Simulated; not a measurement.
# Magnetic starts on CoS2 monolayer

Aim: find out whether CoS2 monolayer keeps magnetic moments.

Method: PBE with U = 3.15 eV on Co d, ortho-atomic projectors; plane waves, U on orthogonalised atomic orbitals unless named otherwise, collinear spin, no spin–orbit coupling.

## 1. The starting structure

The cell holds 3 atoms: 1 Co and 2 S. Cell: a = 3.210 Å, b = 3.210 Å, c = 17.539 Å, α = 90.0°, β = 90.0°, γ = 120.0°. It derives from CoS2. one layer cut from the bulk crystal, unrelaxed, 15 A of vacuum. Vacuum lies along c.

The cell comes from a database of computed structures, and need not be the one that the compound takes in experiment.

## 2. Probe run

One run in the crystal's own cell, under PBE with U = 3.15 eV on Co d, ortho-atomic projectors, shows which elements keep a moment. Transition or f elements with 0.3 μB or more enter the spin model; moments induced on other atoms do not.

input.yaml

```yaml
crystal:
  lattice:
    - [3.209725853, 0.0, 0.0]
    - [-1.604862926, 2.779704128, 0.0]
    - [0.0, 0.0, 17.538735]
  atoms:
    - { symbol: Co, position: [0.0, 0.0, 0.5], spin: 3.0 }
    - { symbol: S, position: [0.333333333, 0.666666667, 0.572375] }
    - { symbol: S, position: [0.666666667, 0.333333333, 0.427625] }
magnetization:
  spin_polarized: true
kpoints:
  mp_grid: { grid: [9, 9, 1] }
hamiltonian:
  xc: pbe
  hubbard:
    sites: [{ species: Co, l: d, u_eff: 3.15 }]
    projectors: ortho-atomic
scf:
  occupations: { method: fermi_dirac, width: 0.05 }
output:
  eigenvalues: true
```

Command:

```bash
> dft run input.yaml --threads 4 --pin off --max-ram 8192MiB --backend cpu --events-out ev --progress --plain --runs-dir out
```

Numbers of over 12 decimals in the logs are rounded to 6 here.

The program printed:

```text
Engine: dft, aarch64-unknown-linux-gnu
Pseudopotentials: kind: paw
Pseudopotential: Co, paw, valence charge 17, recommended cutoff 420 eV (normal), Co.paw
Pseudopotential: S, paw, valence charge 6, recommended cutoff 420 eV (normal), S.paw
Functional definition: PBE
  parameter kappa = 0.804
  parameter beta = 0.066725
  exchange = pbe_x(kappa = kappa, mu = beta*pi^2/3)
  correlation = pbe_c(beta = beta)
Crystal: 3 atoms, lattice volume = 156.482 Å³
Basis set: ecut = 420 eV, 3119 PW (Γ)
Bands: 20, of which v1, the nominal top of the filled ones, is band 15 counted from 1 (14 counted from 0)
Symmetry: 12 space group operations
Space group: P-3m1 (ITA 164), of the structure as read, at distance tolerance 5.4e-5 Å
Magnetic group: BNS 164.85 (UNI 1315), of the structure as read, at distance tolerance 5.4e-5 Å
k-points: 12 of 81
Non-local potential: Co, projectors of the file, l = 0: 3, l = 1: 2, l = 2: 3, l = 3: 1
Non-local potential: S, projectors of the file, l = 0: 2, l = 1: 2, l = 2: 2
PAW form: soft (Blöchl's): semilocal exchange-correlation on the pseudo side does not see the compensation charge
PAW one-centre angular grid: Co, 590 points (default); XC on 64 Gauss nodes
PAW one-centre angular grid: S, 110 points (default); XC on 64 Gauss nodes
Initial density: superposition of atomic densities (neutral atoms: chi_scale 0, normalization atom)
Starting moments: Σ|m| = 3 μB on 1 of 3 sites
Initial wavefunctions: pseudopotential atomic-orbital guess
Functional: x = pbe(κ = 0.804, μ = 0.219515), c = pbe(β = 0.066725)
SCF iter   1: F=—  HF=-6927.616362 eV  |F-HF|=—  |Δ(HF+E_count)|=         —  Δρ=5.84e-2 (↑2.84e-2 ↓5.84e-2)  dr2=3.16e0  dr2_m=2.55e0  M=1.335 μB ∫|m|=1.746 μB  β_m=0.30  ethr=3.10e-3  ⟨swp⟩=9.9  Hψ=3278  notcnv=0
preconditioner: auto → none  [metal: Δε(μ)=0.069 eV  Ē_g=10.047 eV  σ=0.050 eV  W_gap=0.32  n_scr=10 (ndim 8)  ℏωp=13.6 eV  f_vac=0.649  D(μ)=3.11/eV (n_scr^D=10)  sad-step TF]
SCF iter   2: F=—  HF=-6927.956365 eV  |F-HF|=—  |Δ(HF+E_count)|=   3.40e-1  Δρ=3.84e-2 (↑3.84e-2 ↓1.36e-2)  dr2=1.19e0  dr2_m=7.14e-1  M=1.612 μB ∫|m|=1.945 μB  β_m=0.30  ethr=3.10e-3  ⟨swp⟩=2.6  Hψ=958  notcnv=0  defer=13
SCF iter   3: F=—  HF=-6927.979465 eV  |F-HF|=—  |Δ(HF+E_count)|=   2.31e-2  Δρ=3.90e-2 (↑2.85e-2 ↓3.90e-2)  dr2=5.07e-1  dr2_m=1.56e0  M=1.011 μB ∫|m|=1.614 μB  β_m=0.30  ethr=3.10e-3  ⟨swp⟩=2.5  Hψ=846  notcnv=0  defer=13
SCF iter   4: F=—  HF=-6928.176576 eV  |F-HF|=—  |Δ(HF+E_count)|=   1.97e-1  Δρ=2.91e-2 (↑2.91e-2 ↓2.47e-2)  dr2=4.71e-2  dr2_m=1.01e0  M=0.935 μB ∫|m|=1.546 μB  β_m=0.30  ethr=1.75e-3  ⟨swp⟩=2.5  Hψ=730  notcnv=0  defer=13
[...]
SCF 1 converged in 29 iterations: F = -6928.877762 eV  dr2 = 1.55e-10
[...]
Starting moments: Σ|m| = 3 μB on 1 of 3 sites; this step starts from the density that it was given
[...]
an SCF towards Hund's moment on open shells that bore less, with the run's symmetry operations kept, reached no lower state that the run goes on to. This is no proof of a minimum
Symmetry: 1 space group operations
k-points: 41 of 81 (time reversal used)
[...]
an SCF from ferromagnetic starting moments (3.00, 0.00, 0.00 Bohr magnetons, atom by atom) was given up at its iteration 15, 1.78 meV above the state that the run had reached, since its moments had collapsed: that state stands; the SCF set out from the atoms and, under a Hubbard term, can stand on another filling of the shells than the run's state, so that by this SCF it is not known whether that order lies lower
WARN: the starting moments were not kept: the SCF closed with an absolute magnetisation of 4.7e-6 μB, where they sum to 3 μB in size (1 site). That is at most 0.1 of that sum. Measured as dr2_m measures the in/out step, that magnetisation stands 3.7e-11 eV from none, at or under the dr2_threshold of 1.0e-7 eV: it is no larger than a step whose dr2_m would equal this threshold. The system may hold no moment; this SCF  [...]
SCF converged after 29 iterations
Magnetization: -0.0000 μB (14.5000 up, 14.5000 down)
Absolute magnetization: 0.0000 μB (∫|ρ↑−ρ↓|, with the PAW one-centre terms)
Spin contamination: 0.0000 ħ² per cell (⟨S²⟩ above its minimum at these occupations)
Per-site moments (μB) at R_I (Å): [(-3.469554843985359e-6, 0.926556), (-8.040911522811886e-8, 0.926556), (-8.04091152199437e-8, 0.926556)]
Free energy (F): -6928.877762 eV
Harris-Foulkes:  -6928.877762 eV  (|F-HF|=1.24e-10)
Internal energy: -6928.860222 eV  (E = F + TS)
E sigma→0 (E₀):  -6928.868992 eV
Entropy (-TS):   -0.017541 eV (-5.847 meV/atom)
Fermi energy:    -1.733434 eV
--- Per-component energies (eV) ---
  E_band       = -673.302796
  E_kinetic    = 667.171403
  E_local      = -20485.925920  (includes V_loc(G=0)·N_el)
  E_nonlocal   = 513.265632
  E_hartree    = 9759.508236
  E_xc         = -352.327386
  E_vxc        = -378.945830  (∫ρ·V_xc dr)
  E_hubbard    = 2.044904  (on-site DFT+U / exact-exchange correction)
  E_vhub       = -8.338254  (the Hubbard potential's part of the band-sum identity)
  E_paw        = -2716.359499  (= ΣΔE_a)
  E_vpaw       = -499.545513  (= ΣTr[D̂ρ^β])
  E_aug_tail   = 0.000094  (compensation charges beyond the density's cutoff)
  E_ewald      = 5683.762314
  E_smearing   = -0.017541  (= −TS)
  E_closure    = 0.000000  (closes the sum)
  Σ components = -6928.877762   (vs F -6928.877762, Δ=0.00e0)
--- Band table (eV; the first three rows and the last of 24) ---
  k-point 0 ↑: bands = [... 11 lower, -2.6306, -2.4587, -0.8710, -0.8710, 1.4808, 1.4808, 3.9746, 4.2831, ... 1 higher]
  k-point 1 ↑: bands = [... 11 lower, -2.7857, -2.1814, -1.3198, -0.9605, 0.8418, 1.3415, 4.2237, 4.5007, ... 1 higher]
  k-point 2 ↑: bands = [... 11 lower, -3.0962, -2.0224, -1.8860, -1.3341, 0.1959, 1.1672, 4.8703, 5.0830, ... 1 higher]
  k-point 11 ↓: bands = [... 11 lower, -4.0315, -3.2721, -2.3385, -2.3385, 0.3405, 0.3405, 5.8139, 7.3246, ... 1 higher]
Occupation matrices written to <dir>
```

Elapsed: 14 s, on 4 threads of Arm Neoverse V2, shared host; peak memory 0.57 GiB; 51 s of CPU time.

In the SCF lines HF is the Harris–Foulkes energy and dr2 the Hartree energy of the density residual, in eV; the loop may stop once dr2 is under the threshold and the program's other checks hold. Hψ counts applications of the Hamiltonian.

No atom keeps a moment above 0.05 μB.

The run ends non-magnetic; no element reaches 0.3 μB.

## 3. Parallel start

The parallel start is run again with a narrower occupation width, which is kinder to small moments.

input.yaml: that of step 2 with these lines changed.

```diff
@@ -19,3 +19,3 @@
 scf:
-  occupations: { method: fermi_dirac, width: 0.05 }
+  occupations: { method: fermi_dirac, width: 0.04 }
 output:
```

The program printed:

```text
[...]
Crystal: 3 atoms, lattice volume = 156.482 Å³
Basis set: ecut = 420 eV, 3119 PW (Γ)
Bands: 20, of which v1, the nominal top of the filled ones, is band 15 counted from 1 (14 counted from 0)
[... 1 set-up line left out ...]
[...]
k-points: 12 of 81
[...]
Starting moments: Σ|m| = 3 μB on 1 of 3 sites
[...]
SCF iter   1: F=—  HF=-6927.611739 eV  |F-HF|=—  |Δ(HF+E_count)|=         —  Δρ=5.79e-2 (↑2.81e-2 ↓5.79e-2)  dr2=3.12e0  dr2_m=2.50e0  M=1.353 μB ∫|m|=1.748 μB  β_m=0.30  ethr=3.10e-3  ⟨swp⟩=10.1  Hψ=3300  notcnv=0
[...]
SCF iter  28: F=-6928.874600 eV  HF=-6928.874600 eV  |F-HF|=6.00e-11  |Δ(HF+E_count)|=  3.09e-11  Δρ=1.77e-7 (↑1.63e-7 ↓1.77e-7)  dr2=1.03e-10  dr2_m=2.72e-11  M=-0.000 μB ∫|m|=0.000 μB  ethr=1.00e-11  ⟨swp⟩=1.0  Hψ=1209  notcnv=0
SCF 1 converged in 28 iterations: F = -6928.874600 eV  dr2 = 1.03e-10
[...]
[... 1 set-up line left out ...]
k-points: 41 of 81 (time reversal used)
[...]
SCF converged after 28 iterations
Magnetization: -0.0000 μB (14.5000 up, 14.5000 down)
Absolute magnetization: 0.0000 μB (∫|ρ↑−ρ↓|, with the PAW one-centre terms)
[...]
Per-site moments (μB) at R_I (Å): [(8.268609855486661e-7, 0.926556), (-6.448778939060117e-6, 0.926556), (-6.448778939020038e-6, 0.926556)]
Free energy (F): -6928.874600 eV
[...]
Internal energy: -6928.863338 eV  (E = F + TS)
E sigma→0 (E₀):  -6928.868969 eV
Entropy (-TS):   -0.011262 eV (-3.754 meV/atom)
Fermi energy:    -1.732914 eV
[...]
--- Band table (eV; the first three rows and the last of 24) ---
  k-point 0 ↑: bands = [... 11 lower, -2.6308, -2.4594, -0.8723, -0.8723, 1.4804, 1.4804, 3.9748, 4.2832, ... 1 higher]
  k-point 1 ↑: bands = [... 11 lower, -2.7860, -2.1820, -1.3207, -0.9617, 0.8415, 1.3411, 4.2239, 4.5009, ... 1 higher]
  k-point 2 ↑: bands = [... 11 lower, -3.0965, -2.0231, -1.8865, -1.3351, 0.1960, 1.1669, 4.8704, 5.0831, ... 1 higher]
  k-point 11 ↓: bands = [... 11 lower, -4.0316, -3.2723, -2.3388, -2.3388, 0.3408, 0.3408, 5.8134, 7.3242, ... 1 higher]
Occupation matrices written to <dir>
```

The job ended after 12 s (4 threads; peak memory 0.57 GiB).

No atom keeps a moment above 0.05 μB.

The run ends non-magnetic.

## 4. Compensated q=(0,1/2,0) +− start

Some crystals lose a parallel moment but keep an opposed one, so this pattern is tried.

input.yaml, the sections that differ from step 3:

```yaml
crystal:
  lattice:
    - [3.209725853, 0.0, 0.0]
    - [-3.209725852, 5.559408256, 0.0]
    - [0.0, 0.0, 17.538735]
  atoms:
    - { symbol: Co, position: [0.0, 0.0, 0.5], spin: 3.0 }
    - { symbol: Co, position: [0.0, 0.5, 0.5], spin: -3.0 }
    - { symbol: S, position: [0.333333333, 0.3333333335, 0.572375] }
    - { symbol: S, position: [0.333333333, 0.8333333335, 0.572375] }
    - { symbol: S, position: [0.666666667, 0.1666666665, 0.427625] }
    - { symbol: S, position: [0.666666667, 0.6666666665, 0.427625] }
kpoints:
  mp_grid: { grid: [10, 5, 1] }
output:
  eigenvalues: true
  write_density: true
  write_potential: true
  elf: true
  volumetric_format: npy
# magnetization, hamiltonian, scf: as in step 3
```

The program printed:

```text
[...]
Crystal: 6 atoms, lattice volume = 312.964 Å³
Basis set: ecut = 420 eV, 6179 PW (Γ)
Bands: 39, of which v1, the nominal top of the filled ones, is band 29 counted from 1 (28 counted from 0)
Symmetry: 4 space group operations
[...]
k-points: 18 of 50
[...]
Starting moments: Σ|m| = 6 μB on 2 of 6 sites
[...]
k-point 1 ↑: bands = [... 25 lower, -2.3942, -2.3938, -2.2220, -1.2515, -0.9403, 0.8523, 0.9403, 1.1259, ... 6 higher]
  k-point 2 ↑: bands = [... 25 lower, -2.0754, -1.9859, -1.7899, -1.7616, -1.2320, 0.2384, 0.3953, 1.1279, ... 6 higher]
  k-point 17 ↓: bands = [... 25 lower, -2.8610, -2.7506, -2.7506, -2.0207, -2.0207, 0.0485, 0.0485, 0.9402, ... 6 higher]
Occupation matrices written to <dir>
[key lines of the parts left out:]
SCF converged after 37 iterations
Magnetization: 0.0000 μB (29.0000 up, 29.0000 down)
Free energy (F): -13857.744862 eV
Fermi energy:    -1.731779 eV
```

Wall time 88 s (4 threads); peak memory 1.4 GiB.

No atom keeps a moment above 0.05 μB.

The run ends non-magnetic.

## 5. What came out

| Property | Result |
| --- | --- |
| start “parallel +” | non-magnetic |
| start “compensated q=(0,1/2,0) +−” | non-magnetic |

CoS2 monolayer keeps no moment at this level from any start that finished.

[Logs and program files are shortened in this print: banners, set-up blocks, solver, clock and traceback lines can be left out without a mark of their own.]

[Logs are printed without paths, hosts, clocks, repeated set-up lines and the standing remarks that a program may print on its own settings, such as how far it seeks lower states.]

[Hosts, paths, dates, database ids (printed as entryN), source tags and the programs' standing remarks are cut or masked in the printed files.]

[Where a cell is said to come from a database of computed structures, the database is the Materials Project.]
